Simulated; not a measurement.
## Rock-salt LaS, size series (64 atoms): a reference run and its variants

The cell holds 64 atoms: 32 La and 32 S. Its edges and angles: a = 11.708 Å, b = 11.708 Å, c = 11.708 Å, α = 90.0°, β = 90.0°, γ = 90.0°. It derives from LaS (rock-salt), repeated 2×2×2. Rock-salt LaS (a = 5.854 Å), 2 x 2 x 2 conventional cells; every coordinate displaced by a Gaussian of 0.03 Å.

Geometry: as built.

Reference run: Kohn-Sham DFT, PBE, PAW (set soft_2), plane waves, cutoff 420 eV, Γ point, gaussian smearing of 0.025 eV.

* r.m.s. force component: 0.2419 eV/Å
* pressure: 2.766 GPa
* spacing of highest filled and lowest empty level: 0.0066 eV
* SCF cycles: 10
* time: 34 s on 4 threads of Arm Neoverse V2, shared host

Variants, in no order:
A. functional revPBE
B. own harder PAW set (600 eV)
C. hamiltonian.hubbard.double_counting = "fll" and hamiltonian.hubbard.sites = [{"species": "La", "l": "f", "u_eff": 5.0}]
D. functional BLYP

**Question.** Rank the variants by how far their forces lie from the reference's, least first.

B, A, D, C.

```
                                                                                                                   variant  Δ force, r.m.s. (meV/Å)  share of r.m.s. force (%)
                                                                                            B. own harder PAW set (600 eV)                     1.18                      0.489
                                                                                                      A. functional revPBE                     4.13                       1.71
                                                                                                        D. functional BLYP                     22.0                       9.09
C. hamiltonian.hubbard.double_counting = "fll" and hamiltonian.hubbard.sites = [{"species": "La", "l": "f", "u_eff": 5.0}]                     87.4                       36.1
```

[Logs are printed without paths, hosts, clocks, repeated set-up lines and the standing remarks that a program may print on its own settings, such as how far it seeks lower states.]

[Hosts, paths, dates, database ids (printed as entryN), source tags and the programs' standing remarks are cut or masked in the printed files.]
